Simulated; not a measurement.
## The hydrogen interstitial H_i (bond centre, by O) in Na2WO4 (Fd-3m) at charge +1

Wanted: the geometry of H_i (bond centre, by O) at charge +1 in Na2WO4 (Fd-3m), and the states that it brings. We take a cell of 56 host atoms with 1 H put in.

Method: plane-wave PAW DFT, PBEsol; relaxation and single points of a defect supercell at fixed charge in a uniform background.

## Step 1: Set-up

The cell holds 57 atoms: 16 Na, 8 W, 32 O and 1 H. Its edges and angles: a = 9.109 Å, b = 9.109 Å, c = 9.109 Å, α = 90.0°, β = 90.0°, γ = 90.0°. It derives from Na2WO4 (space group Fd-3m). Nearest the centre at fractional (0.443, 0.443, 0.443): H57 at 0.00 Å, O53 at 0.89 Å, W24 at 0.90 Å, O47 at 2.25 Å, O42 at 2.25 Å, O52 at 2.25 Å, Na9 at 3.03 Å, Na1 at 3.03 Å. The cell carries charge +1.

Known beforehand: the electronic dielectric constant, 2.87, and the static one, 6.09, from a response run on this crystal (DFPT, PBEsol) at that run's own cell.

The cell's shortest repeat is 9.1 Å.

## Step 2: Geometry, PBEsol

Each atom starts 0.05 Å or so off its site in a random direction: a symmetric start keeps its symmetry, and would miss off-centre moves and Jahn–Teller distortions. Forces are taken at the zone centre alone. The cell holds 1 electron fewer than the neutral one, with a uniform background that keeps it neutral on the whole.

File qp1.relax_smeared/input.yaml:

```yaml
crystal:
  lattice:
    - [9.1091061, 0.0, 0.0]
    - [0.0, 9.1091061, 0.0]
    - [0.0, 0.0, 9.1091061]
  atoms:
    - { symbol: Na, position: [0.125, 0.375, 0.375] }
    - { symbol: Na, position: [0.125, 0.875, 0.875] }
    - { symbol: Na, position: [0.625, 0.375, 0.875] }
    - { symbol: Na, position: [0.625, 0.875, 0.375] }
    - { symbol: Na, position: [0.375, 0.125, 0.375] }
    - { symbol: Na, position: [0.375, 0.625, 0.875] }
    - { symbol: Na, position: [0.875, 0.125, 0.875] }
    - { symbol: Na, position: [0.875, 0.625, 0.375] }
    - { symbol: Na, position: [0.375, 0.375, 0.125] }
    - { symbol: Na, position: [0.375, 0.875, 0.625] }
    - { symbol: Na, position: [0.875, 0.375, 0.625] }
    - { symbol: Na, position: [0.875, 0.875, 0.125] }
    - { symbol: Na, position: [0.125, 0.125, 0.125] }
    - { symbol: Na, position: [0.125, 0.625, 0.625] }
    - { symbol: Na, position: [0.625, 0.125, 0.625] }
    - { symbol: Na, position: [0.625, 0.625, 0.125] }
    - { symbol: W, position: [0.25, 0.25, 0.75] }
    - { symbol: W, position: [0.25, 0.75, 0.25] }
    - { symbol: W, position: [0.75, 0.25, 0.25] }
    - { symbol: W, position: [0.75, 0.75, 0.75] }
    - { symbol: W, position: [0.0, 0.0, 0.5] }
    - { symbol: W, position: [0.0, 0.5, 0.0] }
    - { symbol: W, position: [0.5, 0.0, 0.0] }
    - { symbol: W, position: [0.5, 0.5, 0.5] }
    - { symbol: O, position: [0.36328797, 0.13671203, 0.63671203] }
    - { symbol: O, position: [0.36328797, 0.63671203, 0.13671203] }
    - { symbol: O, position: [0.86328797, 0.13671203, 0.13671203] }
    - { symbol: O, position: [0.86328797, 0.63671203, 0.63671203] }
    - { symbol: O, position: [0.13671203, 0.36328797, 0.63671203] }
    - { symbol: O, position: [0.13671203, 0.86328797, 0.13671203] }
    - { symbol: O, position: [0.63671203, 0.36328797, 0.13671203] }
    - { symbol: O, position: [0.63671203, 0.86328797, 0.63671203] }
    - { symbol: O, position: [0.13671203, 0.13671203, 0.86328797] }
    - { symbol: O, position: [0.13671203, 0.63671203, 0.36328797] }
    - { symbol: O, position: [0.63671203, 0.13671203, 0.36328797] }
    - { symbol: O, position: [0.63671203, 0.63671203, 0.86328797] }
    - { symbol: O, position: [0.36328797, 0.36328797, 0.86328797] }
    - { symbol: O, position: [0.36328797, 0.86328797, 0.36328797] }
    - { symbol: O, position: [0.86328797, 0.36328797, 0.36328797] }
    - { symbol: O, position: [0.86328797, 0.86328797, 0.86328797] }
    - { symbol: O, position: [0.38671203, 0.11328797, 0.11328797] }
    - { symbol: O, position: [0.38671203, 0.61328797, 0.61328797] }
    - { symbol: O, position: [0.88671203, 0.11328797, 0.61328797] }
    - { symbol: O, position: [0.88671203, 0.61328797, 0.11328797] }
    - { symbol: O, position: [0.11328797, 0.38671203, 0.11328797] }
    - { symbol: O, position: [0.11328797, 0.88671203, 0.61328797] }
    - { symbol: O, position: [0.61328797, 0.38671203, 0.61328797] }
    - { symbol: O, position: [0.61328797, 0.88671203, 0.11328797] }
    - { symbol: O, position: [0.11328797, 0.11328797, 0.38671203] }
    - { symbol: O, position: [0.11328797, 0.61328797, 0.88671203] }
    - { symbol: O, position: [0.61328797, 0.11328797, 0.88671203] }
    - { symbol: O, position: [0.61328797, 0.61328797, 0.38671203] }
    - { symbol: O, position: [0.38671203, 0.38671203, 0.38671203] }
    - { symbol: O, position: [0.38671203, 0.88671203, 0.88671203] }
    - { symbol: O, position: [0.88671203, 0.38671203, 0.88671203] }
    - { symbol: O, position: [0.88671203, 0.88671203, 0.38671203] }
  supercell: [1, 1, 1]
  defects:
    - { interstitial: { symbol: H, position: [0.442943, 0.442943, 0.442943] } }
total_charge: 1
basis:
  ecutwfc: 420
  xc_grid: 2
hamiltonian:
  xc: pbesol
kpoints:
  mp_grid: { grid: [1, 1, 1] }
scf:
  occupations: { method: fermi_dirac, width: 0.01 }
  max_iter: 100
output:
  forces: true
  charged_corrections: { epsilon: 2.87, static_epsilon: 6.09 }
relax:
  f_tol: 0.01
  max_steps: 80
  random_displacement: { amplitude: 0.05, seed: 7 }
checkpoint:
  write: "../qp1.relax_smeared.run"
  compress: false
  write_wavefunctions: true
  write_every: 100000
```

On the command line:

```
> dft run input.yaml --threads 4 --pin off --max-ram 7536MiB --backend cpu --events-out ev --progress --plain --runs-dir out
```

Numbers of over 12 decimals in the logs are rounded to 6 here.

The log of the run:

```text
[... repeated set-up lines and file paths are left out, and long positions are rounded to six places ...]
Engine: dft, x86_64-unknown-linux-gnu
Pseudopotentials: kind: paw
Pseudopotential: Na, paw, valence charge 9, recommended cutoff 420 eV (normal), Na.paw
Pseudopotential: W, paw, valence charge 14, recommended cutoff 420 eV (normal), W.paw
Pseudopotential: O, paw, valence charge 6, recommended cutoff 420 eV (normal), O.paw
Pseudopotential: H, paw, valence charge 1, recommended cutoff 420 eV (normal), H.paw
Functional definition: PBEsol
  exchange = pbesol_x
  correlation = pbesol_c
Crystal: 57 atoms, lattice volume = 755.835 Å³
Basis set: ecut = 420 eV, 14771 PW (Γ), exchange–correlation on 128×128×128 points (8 copies of the dense FFT grid, shifted against one another)
Bands: 281, of which v1, the nominal top of the filled ones, is band 224 counted from 1 (223 counted from 0)
Symmetry: 1 space group operations
k-points: 1
Non-local potential: Na, projectors of the file, l = 0: 3, l = 1: 2, l = 2: 1
Non-local potential: W, projectors of the file, l = 0: 3, l = 1: 2, l = 2: 2, l = 3: 1
Non-local potential: O, projectors of the file, l = 0: 2, l = 1: 2, l = 2: 1
Non-local potential: H, projectors of the file, l = 0: 2, l = 1: 1
PAW form: soft (Blöchl's): semilocal exchange-correlation on the pseudo side does not see the compensation charge
PAW frozen core: Na, regenerated for the run's functional, and the local potential with it (the file was generated under x = pbe(κ = 0.804, μ = 0.219515), c = pbe(β = 0.066725))
PAW frozen core: W, regenerated for the run's functional, and the local potential with it (the file was generated under x = pbe(κ = 0.804, μ = 0.219515), c = pbe(β = 0.066725))
PAW frozen core: O, regenerated for the run's functional, and the local potential with it (the file was generated under x = pbe(κ = 0.804, μ = 0.219515), c = pbe(β = 0.066725))
PAW one-centre angular grid: Na, 110 points (default); XC on 64 Gauss nodes
PAW one-centre angular grid: W, 590 points (default); XC on 64 Gauss nodes
PAW one-centre angular grid: O, 110 points (default); XC on 64 Gauss nodes
PAW one-centre angular grid: H, 110 points (default); XC on 64 Gauss nodes
Initial density: superposition of atomic densities (neutral atoms scaled as one to the charged cell's electrons: chi_scale 0, normalization atom), corrected by the library's trained network
Initial wavefunctions: pseudopotential atomic-orbital guess
Functional: x = pbesol(κ = 0.804, μ = 0.123457), c = pbesol(β = 0.046)
SCF iter   1: F=—  HF=-123653.598076 eV  |F-HF|=—  |Δ(HF+E_count)|=         —  Δρ=2.54e-2  dr2=6.53e0  ethr=1.77e-3  ⟨swp⟩=6.0  Hψ=1009  notcnv=0  defer=39
preconditioner: auto → Resta (q_TF=auto, 2.501 Å⁻¹)  ε∞=3.5  [insulator: Δε(μ)=3.588 eV  Ē_g=16.124 eV  σ=0.010 eV  W_gap=1.00  n_scr=202 (ndim 8)  ℏωp=25.3 eV  f_vac=0.048  D(μ)=0.00/eV (n_scr^D=0)  ε∞_Penn≈3.5]
SCF iter   2: F=—  HF=-123652.390972 eV  |F-HF|=—  |Δ(HF+E_count)|=    1.21e0  Δρ=1.43e-2  dr2=2.14e0  ethr=1.46e-3  ⟨swp⟩=3.0  Hψ=531  notcnv=0  defer=53
SCF iter   3: F=—  HF=-123652.031638 eV  |F-HF|=—  |Δ(HF+E_count)|=   3.59e-1  Δρ=5.19e-3  dr2=4.58e-1  ethr=4.77e-4  ⟨swp⟩=3.0  Hψ=507  notcnv=0  defer=53
SCF iter   4: F=—  HF=-123651.901623 eV  |F-HF|=—  |Δ(HF+E_count)|=   1.30e-1  Δρ=5.64e-3  dr2=2.95e-1  ethr=1.02e-4  ⟨swp⟩=4.0  Hψ=761  notcnv=0  defer=53
SCF iter   5: F=—  HF=-123651.838214 eV  |F-HF|=—  |Δ(HF+E_count)|=   6.34e-2  Δρ=1.22e-3  dr2=1.62e-2  ethr=6.59e-5  ⟨swp⟩=5.0  Hψ=414  notcnv=0  defer=53
SCF iter   6: F=—  HF=-123651.836594 eV  |F-HF|=—  |Δ(HF+E_count)|=   1.62e-3  Δρ=1.09e-3  dr2=9.43e-3  ethr=3.62e-6  ⟨swp⟩=5.0  Hψ=540  notcnv=0  defer=51
SCF iter   7: F=—  HF=-123651.835313 eV  |F-HF|=—  |Δ(HF+E_count)|=   1.28e-3  Δρ=2.94e-4  dr2=5.28e-4  ethr=2.11e-6  ⟨swp⟩=2.0  Hψ=412  notcnv=0  defer=51
SCF iter   8: F=—  HF=-123651.843396 eV  |F-HF|=—  |Δ(HF+E_count)|=   8.08e-3  Δρ=1.61e-4  dr2=1.93e-4  ethr=1.18e-7  ⟨swp⟩=2.0  Hψ=460  notcnv=0  defer=51
SCF iter   9: F=—  HF=-123651.843413 eV  |F-HF|=—  |Δ(HF+E_count)|=   1.65e-5  Δρ=5.45e-5  dr2=2.20e-5  ethr=4.30e-8  ⟨swp⟩=2.0  Hψ=406  notcnv=0  defer=51
SCF iter  10: F=—  HF=-123651.843423 eV  |F-HF|=—  |Δ(HF+E_count)|=   1.01e-5  Δρ=2.60e-5  dr2=4.72e-6  ethr=4.90e-9  ⟨swp⟩=2.0  Hψ=357  notcnv=0  defer=51
SCF iter  11: F=—  HF=-123651.843425 eV  |F-HF|=—  |Δ(HF+E_count)|=   2.73e-6  Δρ=2.41e-5  dr2=4.84e-6  ethr=5.58e-10  ⟨swp⟩=5.0  Hψ=872  notcnv=0
SCF iter  12: F=-123651.843425 eV  HF=-123651.843425 eV  |F-HF|=9.04e-8  |Δ(HF+E_count)|=   3.63e-7  Δρ=5.75e-6  dr2=2.67e-7  ethr=5.58e-10  ⟨swp⟩=3.0  Hψ=811  notcnv=0
SCF 1 converged in 12 iterations: F = -123651.843425 eV  dr2 = 2.67e-7
  greatest PAW one-centre occupation: 1.000 electrons in one spin orbital (limit 2), on the W atom at site 21 (counted from 0), in its partial waves of l = 0
relax step   1: F+E_penalty+E_count = -123651.84342516 eV  Δ(F+E_penalty+E_count) = +0.000e0 eV  max|allowed force component| = 5.318e1 eV/Å  Δτ_max = 0.0000 Å  (12 SCF iters, dr2 threshold 2.50e-6 eV, accepted)
[... the SCF cycles and remarks between the steps are left out from here to the last step ...]
relax step   2: F+E_penalty+E_count = -123667.24807066 eV  Δ(F+E_penalty+E_count) = -1.540e1 eV  max|allowed force component| = 8.246e0 eV/Å  Δτ_max = 0.1968 Å  (8 SCF iters, dr2 threshold 1.00e-4 eV, accepted)
relax step   3: F+E_penalty+E_count = -123669.73204070 eV  Δ(F+E_penalty+E_count) = -2.484e0 eV  max|allowed force component| = 3.925e0 eV/Å  Δτ_max = 0.1999 Å  (7 SCF iters, dr2 threshold 1.00e-4 eV, accepted)
relax step   4: F+E_penalty+E_count = -123670.84340620 eV  Δ(F+E_penalty+E_count) = -1.111e0 eV  max|allowed force component| = 2.891e0 eV/Å  Δτ_max = 0.1948 Å  (7 SCF iters, dr2 threshold 1.00e-4 eV, accepted)
relax step   5: F+E_penalty+E_count = -123671.43229895 eV  Δ(F+E_penalty+E_count) = -5.889e-1 eV  max|allowed force component| = 3.061e0 eV/Å  Δτ_max = 0.1981 Å  (6 SCF iters, dr2 threshold 1.00e-4 eV, accepted)
relax step   6: F+E_penalty+E_count = -123672.20305579 eV  Δ(F+E_penalty+E_count) = -7.708e-1 eV  max|allowed force component| = 3.343e0 eV/Å  Δτ_max = 0.1975 Å  (6 SCF iters, dr2 threshold 1.00e-4 eV, accepted)
relax step   7: F+E_penalty+E_count = -123673.37551991 eV  Δ(F+E_penalty+E_count) = -1.172e0 eV  max|allowed force component| = 4.344e0 eV/Å  Δτ_max = 0.1979 Å  (7 SCF iters, dr2 threshold 1.00e-4 eV, accepted)
relax step   8: F+E_penalty+E_count = -123674.32438955 eV  Δ(F+E_penalty+E_count) = -9.489e-1 eV  max|allowed force component| = 2.984e0 eV/Å  Δτ_max = 0.1948 Å  (6 SCF iters, dr2 threshold 1.00e-4 eV, accepted)
relax step   9: F+E_penalty+E_count = -123674.86870659 eV  Δ(F+E_penalty+E_count) = -5.443e-1 eV  max|allowed force component| = 1.721e0 eV/Å  Δτ_max = 0.1904 Å  (7 SCF iters, dr2 threshold 1.00e-4 eV, accepted)
relax step  10: F+E_penalty+E_count = -123675.08195680 eV  Δ(F+E_penalty+E_count) = -2.133e-1 eV  max|allowed force component| = 6.644e-1 eV/Å  Δτ_max = 0.2000 Å  (6 SCF iters, dr2 threshold 1.00e-4 eV, accepted)
relax step  11: F+E_penalty+E_count = -123675.22775379 eV  Δ(F+E_penalty+E_count) = -1.458e-1 eV  max|allowed force component| = 2.823e-1 eV/Å  Δτ_max = 0.1961 Å  (6 SCF iters, dr2 threshold 6.58e-5 eV, accepted)
relax step  12: F+E_penalty+E_count = -123675.28355901 eV  Δ(F+E_penalty+E_count) = -5.581e-2 eV  max|allowed force component| = 2.794e-1 eV/Å  Δτ_max = 0.1949 Å  (7 SCF iters, dr2 threshold 1.19e-5 eV, accepted)
relax step  13: F+E_penalty+E_count = -123675.29954267 eV  Δ(F+E_penalty+E_count) = -1.598e-2 eV  max|allowed force component| = 1.549e-1 eV/Å  Δτ_max = 0.0450 Å  (6 SCF iters, dr2 threshold 1.41e-5 eV, accepted)
relax step  14: F+E_penalty+E_count = -123675.30307033 eV  Δ(F+E_penalty+E_count) = -3.528e-3 eV  max|allowed force component| = 7.352e-2 eV/Å  Δτ_max = 0.0110 Å  (5 SCF iters, dr2 threshold 7.37e-6 eV, accepted)
relax step  15: F+E_penalty+E_count = -123675.30409085 eV  Δ(F+E_penalty+E_count) = -1.021e-3 eV  max|allowed force component| = 3.296e-2 eV/Å  Δτ_max = 0.0113 Å  (6 SCF iters, dr2 threshold 1.22e-6 eV, accepted)
relax step  16: F+E_penalty+E_count = -123675.30440808 eV  Δ(F+E_penalty+E_count) = -3.172e-4 eV  max|allowed force component| = 2.590e-2 eV/Å  Δτ_max = 0.0120 Å  (7 SCF iters, dr2 threshold 2.18e-7 eV, accepted)
relax step  17: F+E_penalty+E_count = -123675.30440677 eV  Δ(F+E_penalty+E_count) = +1.312e-6 eV  max|allowed force component| = 5.245e-2 eV/Å  Δτ_max = 0.0065 Å  (6 SCF iters, dr2 threshold 1.35e-7 eV, rejected (line search))
relax step  18: F+E_penalty+E_count = -123675.30440806 eV  Δ(F+E_penalty+E_count) = +1.695e-8 eV  max|allowed force component| = 2.590e-2 eV/Å  Δτ_max = 0.0000 Å  (7 SCF iters, accepted)
relax step  19: F+E_penalty+E_count = -123675.30440722 eV  Δ(F+E_penalty+E_count) = +8.458e-7 eV  max|allowed force component| = 5.237e-2 eV/Å  Δτ_max = 0.0064 Å  (6 SCF iters, dr2 threshold 4.14e-7 eV, rejected (line search))
SCF iter   1: F=—  HF=-123675.299919 eV  |F-HF|=—  |Δ(HF+E_count)|=         —  Δρ=2.10e-4  dr2=1.76e-4  ethr=3.47e-7  ⟨swp⟩=4.0  Hψ=645  notcnv=0  defer=52
SCF iter   2: F=—  HF=-123675.299883 eV  |F-HF|=—  |Δ(HF+E_count)|=   3.59e-5  Δρ=1.09e-4  dr2=4.69e-5  ethr=3.93e-8  ⟨swp⟩=2.0  Hψ=457  notcnv=0  defer=52
SCF iter   3: F=—  HF=-123675.304506 eV  |F-HF|=—  |Δ(HF+E_count)|=   4.62e-3  Δρ=5.73e-5  dr2=2.08e-5  ethr=1.05e-8  ⟨swp⟩=3.0  Hψ=447  notcnv=0  defer=52
SCF iter   4: F=—  HF=-123675.304502 eV  |F-HF|=—  |Δ(HF+E_count)|=   3.70e-6  Δρ=1.35e-5  dr2=1.22e-6  ethr=4.63e-9  ⟨swp⟩=2.0  Hψ=405  notcnv=0  defer=52
SCF iter   5: F=—  HF=-123675.304503 eV  |F-HF|=—  |Δ(HF+E_count)|=   2.91e-7  Δρ=8.00e-6  dr2=4.01e-7  ethr=2.73e-10  ⟨swp⟩=3.0  Hψ=358  notcnv=0  defer=52
SCF iter   6: F=-123675.304503 eV  HF=-123675.304503 eV  |F-HF|=2.03e-8  |Δ(HF+E_count)|=   6.52e-8  Δρ=3.41e-6  dr2=7.93e-8  ethr=2.23e-11  ⟨swp⟩=3.0  Hψ=878  notcnv=0
SCF 20 converged in 6 iterations: F = -123675.304503 eV  dr2 = 7.93e-8
relax step  20: F+E_penalty+E_count = -123675.30450271 eV  Δ(F+E_penalty+E_count) = -9.464e-5 eV  max|allowed force component| = 6.383e-3 eV/Å  Δτ_max = 0.0031 Å  (6 SCF iters, accepted)
NSCF: frozen V_eff on 1 k-points
the band table was solved once a step of the walk had ended and its energy, with any forces and stress, was formed, with the checks that follow a solve (1016 applications of the Hamiltonian). They found nothing against the state; [...]
SCF converged after 6 iterations
Free energy (F): -123675.304503 eV
Harris-Foulkes:  -123675.304503 eV  (|F-HF|=2.03e-8)
Internal energy: -123675.304503 eV  (E = F + TS)
E sigma→0 (E₀):  -123675.304503 eV
Fermi energy:    6.581381 eV
--- Per-component energies (eV) ---
  E_band       = -5806.338494
  E_kinetic    = 11098.906975
  E_local      = -40192.058138  (includes V_loc(G=0)·N_el)
  E_nonlocal   = 3421.102875
  E_hartree    = 14153.736047
  E_xc         = -5051.819888
  E_vxc        = -5671.687862  (∫ρ·V_xc dr)
  E_paw        = -76411.024126  (= ΣΔE_a)
  E_vpaw       = -2770.149406  (= ΣTr[D̂ρ^β])
  E_aug_tail   = 0.077692  (compensation charges beyond the density's cutoff)
  E_ewald      = -30698.004590
  E_core_change = 3.778651  (= ΣΔE_core)
  E_smearing   = -0.000000  (= −TS)
  E_closure    = 0.000000  (closes the sum)
  E_deformation_potential = 14.278557  (in the stress; not in F)
  Σ components = -123675.304503   (vs F -123675.304503, Δ=0.00e0)
--- Forces (eV/Å), atoms counted from 1 ---
  atom   1  Na     0.00072375     0.00012074     0.00040073
  atom   2  Na    -0.00027216    -0.00086597     0.00023340
  [... 2 atoms left out ...]
  atom   5  Na    -0.00225856    -0.00103773     0.00086085
  [... 3 atoms left out ...]
  atom   9  Na     0.00057644    -0.00007736     0.00013227
  [... 14 atoms left out ...]
  atom  24  W     -0.00269226    -0.00456009    -0.00069537
  atom  25  O      0.00298333    -0.00018653    -0.00638048
  [... 16 atoms left out ...]
  atom  42  O     -0.00274285     0.00149482     0.00148602
  [... 4 atoms left out ...]
  atom  47  O      0.00026167     0.00028675     0.00078431
  [... 4 atoms left out ...]
  atom  52  O      0.00243699     0.00166360    -0.00270111
  atom  53  O      0.00243650     0.00117995     0.00429536
  [... 3 atoms left out ...]
  atom  57  H      0.00384215    -0.00044840    -0.00022890
  max |Σ_I F_I| component: 2.08e-4 eV/Å
--- Charged-cell corrections in eV (Makov–Payne, q = +1.000 e, ε = 6.090) ---
  F (periodic)     = -123675.304503  (uncorrected; the corrections below are reported, never added to it)
  E_corr1          = +0.368242  (monopole, q²α_M/2εL)
  F Makov-Payne    = -123674.936260  (F + E_corr1; no measured alignment; for a localised charge, not one spread in a band: unchecked)
  no potential alignment in this run, which stands beside a crystal: run the host's input off dft write-host-input, and read the two finished runs by dft place-levels (neither reads a slab, a wire or a sheet, whose cell leaves a vacuum)
--- Band table (eV) ---
  k-point 0: bands = ["-69.1520", "-68.6623", "-68.3901", "-68.3664", [... 273 left out ...] "14.4342", "14.4991", "14.5145", "14.5352"]
--- Relaxed structure (20 steps of the walk, 18 accepted, 0 SCFs on fresh bases) ---
  F+E_penalty+E_count = -123675.30450271 eV   max|allowed force component| = 6.383e-3 eV/Å
  atoms:
    - { symbol: Na, position: [0.113697, 0.373359, 0.370957] }
    - { symbol: Na, position: [0.126387, 0.875688, 0.874102] }
    [... 2 atoms left out ...]
    - { symbol: Na, position: [0.375100, 0.096040, 0.348229] }
    [... 3 atoms left out ...]
    - { symbol: Na, position: [0.372627, 0.372429, 0.119498] }
    [... 14 atoms left out ...]
    - { symbol: W, position: [0.506806, 0.505706, 0.508223] }
    - { symbol: O, position: [0.365174, 0.165314, 0.612452] }
    [... 16 atoms left out ...]
    - { symbol: O, position: [0.395476, 0.620055, 0.617421] }
    [... 4 atoms left out ...]
    - { symbol: O, position: [0.621711, 0.401495, 0.622800] }
    [... 4 atoms left out ...]
    - { symbol: O, position: [0.612042, 0.611975, 0.385514] }
    - { symbol: O, position: [0.385683, 0.365380, 0.414700] }
    [... 3 atoms left out ...]
    - { symbol: H, position: [0.373702, 0.282994, 0.495636] }
```

Elapsed: 54 s, on 4 threads of Intel Xeon Platinum 8488C (Sapphire Rapids), shared host; peak memory 1.1 GiB; 3.2 min of CPU time.

[end of part 1 of 2]

[Logs are printed without paths, hosts, clocks, repeated set-up lines and the standing remarks that a program may print on its own settings, such as how far it seeks lower states.]

[Hosts, paths, dates, database ids (printed as entryN), source tags and the programs' standing remarks are cut or masked in the printed files.]

[A defect's name tells the site on which it was built; relaxed atoms can leave that site.]

[For some hosts the program warned that the k-mesh of the response run may be too coarse for force constants and the static dielectric constant; such warnings are not shown here.]
